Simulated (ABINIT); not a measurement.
In doubt: a PseudoDojo file used here is known to give poor structures and forces, which bears on pressures, cells, forces and phonons.

Two runs on K2PdC2 (P-3m1).

```cif
data_structure
_symmetry_space_group_name_H-M 'P 1'
_symmetry_Int_Tables_number 1
_cell_length_a 5.1182
_cell_length_b 5.1182
_cell_length_c 5.2581
_cell_angle_alpha 90.000
_cell_angle_beta 90.000
_cell_angle_gamma 120.000
_cell_volume 119.29
loop_
_atom_site_label
_atom_site_type_symbol
_atom_site_fract_x
_atom_site_fract_y
_atom_site_fract_z
_atom_site_occupancy
K1 K 0.66667 0.33333 0.72020 1
K2 K 0.33333 0.66667 0.27980 1
Pd3 Pd 0.00000 0.00000 0.00000 1
C4 C 0.00000 0.00000 0.62020 1
C5 C 0.00000 0.00000 0.37980 1
```

The cell and positions are those that the Materials Project relaxed with its own functionals (PBE, PBE+U or r2SCAN), kept fixed.

The first (ABINIT, G0W0 on PBEsol, norm-conserving files, 3×3×2 mesh, 101 bands, screening to 106.1 eV, Godby-Needs plasmon pole) moved the gap on the mesh from 1.69 eV to 2.43 eV.

Q: What gap does the second give (ABINIT, evGW on PBEsol, norm-conserving files, 3×3×2 mesh, 101 bands, screening to 106.1 eV, Godby-Needs plasmon pole, carried to self-consistency)?

2.79 eV, that is +0.36 eV from the first. Updating W too weakens the screening and widens the gap further.

A denser mesh or path gives a starting gap of 1.36 eV: the GW mesh misses a band edge, so its gaps are not the fundamental one.

The 3×3×2 mesh is coarse for this cell, which bears on the long-range parts of exchange and screening.

Wall times in the study that this comes from, which may hold more runs than are used here (ABINIT, PBEsol, K2PdC2, 5 atoms, cutoff 37 Ha), all on 4 MPI ranks of Arm Neoverse V1, shared host:

| run | k-mesh | bands | screening cutoff | frequencies | runs | wall time |
| --- | --- | --- | --- | --- | --- | --- |
| SCF | 6×6×4 | – | – | – | 1 | 1.8 min |
| states at fixed density | 3×3×2 | 111 | – | – | 1 | 62 s |
| screening | 3×3×2 | 101 | 3.9 Ha | plasmon pole | 1 | 44 s |
| G0W0 self-energy | 3×3×2 | 101 | 3.9 Ha | plasmon pole | 1 | 17 s |
| screening, one cycle | 3×3×2 | 101 | 3.9 Ha | plasmon pole | 6 | 19 to 28 s each |
| evGW self-energy, one cycle | 3×3×2 | 101 | 3.9 Ha | plasmon pole | 3 | 1.7 min each |

Each time is that of one step. Some steps read the files of earlier runs, which need not all be listed here.

[Paths, hosts, dates, memory and timing lines, banners, echoed tables and standing remarks are left out of the program output.]

[Logs are printed without paths, hosts, clocks, repeated set-up lines and the standing remarks that a program may print on its own settings, such as how far it seeks lower states.]

[Runs of the session that timed out or met a known fault of the program may be left out.]

[Hosts, paths, dates, database ids (printed as entryN), source tags and the programs' standing remarks are cut or masked in the printed files.]

[G0W0 gaps are taken among the corrected bands and points alone; a level outside them can change the order at an edge.]

[Where the unnamed code stands beside ABINIT at settings called matched, ABINIT's density can come from a denser mesh and the files from another edition; pairs whose starting gaps differed by over 0.03 eV were left out, so agreement reads better than it is.]
